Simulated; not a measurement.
# SiO2 (P3_121): O_i (8-fold void), q = 0, part 2 of 2

Aim: the structure, spin and electronic states of O_i (8-fold void) in SiO2 (P3_121) with charge 0. The model is a cell of 72 host atoms with 1 O put in.

Plane-wave PAW DFT, r2SCAN and PBEsol; relaxation and single points of a defect supercell.

So far. Step 3 (Single point on the relaxed structure): Under r2SCAN at the first k-point of a 2×2×2 shifted mesh, the highest filled state is spread over 3 of 73 atoms, and the lowest empty one, 5.61 eV above it, is spread over 3 of 73 atoms.

## Step 3: Single point on the relaxed structure (continued)

Smooth density of the lowest empty band in the bc plane at fractional x = 0.000, through the centre, with atoms of Si and O within 0.45 Å of it.

Values in units of 1e-1 Å⁻³, 13 rows by 16 columns, each cell a mean:
```
0.0 0.0 0.0 0.0 0.3 2.9 2.0 0.1 0.0 0.0 0.0 0.0 0.0 0.0 0.0 0.0
0.0 0.0 0.0 0.0 0.4 4.9 6.1 0.4 0.0 0.0 0.0 0.0 0.0 0.0 0.0 0.0
0.0 0.0 0.0 0.0 0.1 0.8 1.5 0.4 0.1 0.0 0.0 0.0 0.0 0.0 0.0 0.0
0.0 0.0 0.0 0.0 0.0 0.0 0.1 0.1 0.0 0.0 0.0 0.0 0.0 0.0 0.0 0.0
0.0 0.0 0.0 0.0 0.0 0.0 0.0 0.0 0.0 0.0 0.0 0.0 0.0 0.0 0.0 0.0
0.0 0.0 0.0 0.0 0.0 0.0 0.0 0.0 0.0 0.0 0.0 0.0 0.0 0.0 0.0 0.0
0.0 0.0 0.0 0.0 0.0 0.0 0.0 0.0 0.0 0.0 0.0 0.0 0.0 0.0 0.0 0.0
0.0 0.0 0.0 0.0 0.0 0.0 0.0 0.0 0.0 0.0 0.0 0.0 0.0 0.0 0.0 0.0
0.0 0.0 0.0 0.0 0.0 0.0 0.0 0.0 0.0 0.0 0.0 0.0 0.0 0.0 0.0 0.0
0.0 0.0 0.0 0.0 0.0 0.0 0.0 0.0 0.0 0.0 0.0 0.0 0.0 0.0 0.0 0.0
0.0 0.0 0.0 0.0 0.0 0.0 0.0 0.0 0.0 0.0 0.0 0.0 0.0 0.0 0.0 0.0
0.0 0.0 0.0 0.1 0.1 0.0 0.0 0.0 0.0 0.0 0.0 0.0 0.0 0.0 0.0 0.0
0.0 0.0 0.0 0.0 0.2 0.4 0.0 0.0 0.0 0.0 0.0 0.0 0.0 0.0 0.0 0.0
```
Columns run along b (9.8 Å), rows up along c (10.8 Å). Atoms in or near the plane, at fractional coordinates: Si at (0.23, 0.34), Si at (0.24, 0.81), Si at (0.73, 0.34), Si at (0.74, 0.84), O at (0.36, 0.89).

Valence density in the bc plane at fractional x = 0.000, through the centre, with atoms of Si and O within 0.45 Å of it. It is the smooth field of the valence electrons, not physical close to the nuclei.

Ten steps, logarithmic in the rise over the least value, from '0' (0.0 e/Å³) to '9' (7.0 e/Å³), each cell a mean:
```
0000012455542100011123565310
0011122357875200122234565410
0012223468996300123333554210
0012322457774200123322332100
0013332244431000123323443210
0012333343210000123334565310
0011223454210000012224566420
0000113454310000000012344210
0000001333200000000001121100
0000000111000000000000000000
0000000011100000000000111000
0000001234320000000012333200
0001112456531000011123565310
0012223566531000122234665310
0012333455421000123334554210
0012322233210000123322332100
0012332344310000123323443200
0012333466531000123334565310
0001122466531000011224665310
0000001344421000000013454210
0000000112110000000001121100
0000000111100000000000000000
0000001333210000000000111000
0000012455320000000011333210
```
Columns run along b (9.8 Å), rows up along c (10.8 Å). Atoms in or near the plane, at fractional coordinates: Si at (0.23, 0.34), Si at (0.24, 0.81), Si at (0.73, 0.34), Si at (0.74, 0.84), O at (0.36, 0.89).

## Step 4: Single point, PBEsol

PBEsol on the same structure is run to see how far the result rests on the functional, though not on the errors that semilocal functionals share; the sampling changes too, to one point at (¼, ¼, ¼), so differences hold both changes. This run also reports how far each state near the gap is spread.

The sampling is now one point at (¼, ¼, ¼).

Input file q0.pbesol/input.yaml:

```yaml
crystal:
  checkpoint: "../q0.relax_smeared.run"
  host: checkpoint
basis:
  ecutwfc: 420
  xc_grid: 2
hamiltonian:
  xc: pbesol
  pseudopotentials: { kind: paw, paw: { folder: soft_1 }, xc_functional: pbe }
kpoints:
  mp_grid: { grid: [1, 1, 1], shift: [0.25, 0.25, 0.25] }
scf:
  occupations: { method: fermi_dirac, width: 0.01 }
  max_iter: 60
output:
  forces: true
  eigenvalues: true
  charged_corrections:
    epsilon: [2.49, 2.49, 2.52]
    static_epsilon: [4.64, 4.64, 4.86]
    defect_position: [1.0, 0.173454, 0.083333]
  eigenstates: { localisation: true }
  populations: true
  band_densities: [{ bands: [v1, v1] }, { bands: [c1, c1] }]
  write_density: true
  write_potential: true
  volumetric_format: npy
  elf: true
checkpoint:
  write: "../q0.pbesol.run"
  compress: false
  write_wavefunctions: false
  write_every: 100000
```

Started as:

```
$ dft run input.yaml --threads 8 --pin off --max-ram 22609MiB --backend cpu --events-out ev --progress --plain --runs-dir out
```

Run time: 14 s. Hardware: 8 threads of Arm Neoverse V2, shared host; peak memory 1.6 GiB.

Under PBEsol at one point at (¼, ¼, ¼) the largest force component on this structure is 0.23 eV/Å, so it isn't at rest in these settings.

Under PBEsol at one point at (¼, ¼, ¼), the highest filled state is spread over 3 of 73 atoms, and the lowest empty one, 4.84 eV above it, is spread over 3 of 73 atoms.

Smooth density of the highest filled band in the bc plane at fractional x = 0.000, through the centre, with atoms of Si and O within 0.45 Å of it.

Values in units of 1e-1 Å⁻³, 13 rows by 16 columns, each cell a mean:
```
0.0 0.0 0.0 0.0 0.1 1.2 2.5 0.2 0.0 0.0 0.0 0.0 0.0 0.0 0.0 0.0
0.0 0.0 0.0 0.0 0.1 2.6 5.2 0.3 0.0 0.0 0.0 0.0 0.0 0.0 0.0 0.0
0.0 0.0 0.0 0.0 0.2 0.4 0.1 0.0 0.0 0.0 0.0 0.0 0.0 0.0 0.0 0.0
0.0 0.0 0.0 0.0 0.0 0.0 0.0 0.0 0.0 0.0 0.0 0.0 0.0 0.0 0.0 0.0
0.0 0.0 0.0 0.0 0.0 0.0 0.0 0.0 0.0 0.0 0.0 0.0 0.0 0.0 0.0 0.0
0.0 0.0 0.0 0.0 0.0 0.0 0.0 0.0 0.0 0.0 0.0 0.0 0.0 0.0 0.0 0.0
0.0 0.0 0.0 0.0 0.0 0.0 0.0 0.0 0.0 0.0 0.0 0.0 0.0 0.0 0.0 0.0
0.0 0.0 0.0 0.0 0.0 0.0 0.0 0.0 0.0 0.0 0.0 0.0 0.0 0.0 0.0 0.0
0.0 0.0 0.0 0.0 0.0 0.0 0.0 0.0 0.0 0.0 0.0 0.0 0.0 0.0 0.0 0.0
0.0 0.0 0.0 0.0 0.0 0.0 0.0 0.0 0.0 0.0 0.0 0.0 0.0 0.0 0.0 0.0
0.0 0.0 0.0 0.0 0.0 0.1 0.0 0.0 0.0 0.0 0.0 0.0 0.0 0.0 0.0 0.0
0.0 0.0 0.0 0.0 0.1 0.2 0.1 0.0 0.0 0.0 0.0 0.0 0.0 0.0 0.0 0.0
0.0 0.0 0.0 0.0 0.7 1.2 0.2 0.0 0.0 0.0 0.0 0.0 0.0 0.0 0.0 0.0
```
Columns run along b (9.8 Å), rows up along c (10.8 Å). Atoms in or near the plane, at fractional coordinates: Si at (0.23, 0.34), Si at (0.24, 0.81), Si at (0.73, 0.34), Si at (0.74, 0.84), O at (0.36, 0.89).

## Step 5: Results

```json
{
  "charge": "0",
  "total moment": "none, the run has no spin polarisation",
  "energy gained in the first finished relaxation of this state as set up": "6.79 eV, from the start as set up",
  "largest displacement from the places given at the start (r2SCAN)": "1.72 Å",
  "neighbours of O73 (r2SCAN)": "O 1.47, Si 1.65, Si 2.33, O 2.45, O 2.65, O 2.72 Å",
  "highest filled state at the first k-point (r2SCAN, 2×2×2 shifted mesh)": "spread over 3 of 73 atoms",
  "lowest empty state at the first k-point (r2SCAN, 2×2×2 shifted mesh)": "5.61 eV above it, spread over 3 of 73 atoms",
  "highest filled state at the first k-point (PBEsol, one point at (¼, ¼, ¼))": "spread over 3 of 73 atoms",
  "lowest empty state at the first k-point (PBEsol, one point at (¼, ¼, ¼))": "4.84 eV above it, spread over 3 of 73 atoms"
}
```

What this shows: At charge 0 the cell relaxes by 6.79 eV from its start (a figure that depends in part on that start) in its first finished relaxation; after the last one (r2SCAN) atoms stand up to 1.72 Å from the places given at the start; at the first k-point (r2SCAN, 2×2×2 shifted mesh) the highest filled state is spread over 3 of 73 atoms and the lowest empty one lies 5.61 eV above it. The energy fell by 6.790 eV from the randomly displaced start; against the sites as typed, O73 ends farthest off, by 1.72 Å. O73 ends 1.72 Å from where it was put, so the defect's name tells the start alone. Fixed occupations did not converge here, and a width of 0.01 eV did. What this leaves open (r2SCAN results): r2SCAN makes the gap too small and tends to spread out bound carriers.

[Logs are printed without paths, hosts, clocks, repeated set-up lines and the standing remarks that a program may print on its own settings, such as how far it seeks lower states.]

[Hosts, paths, dates, database ids (printed as entryN), source tags and the programs' standing remarks are cut or masked in the printed files.]

[A defect's name tells the site on which it was built; relaxed atoms can leave that site.]

[For some hosts the program warned that the k-mesh of the response run may be too coarse for force constants and the static dielectric constant; such warnings are not shown here.]
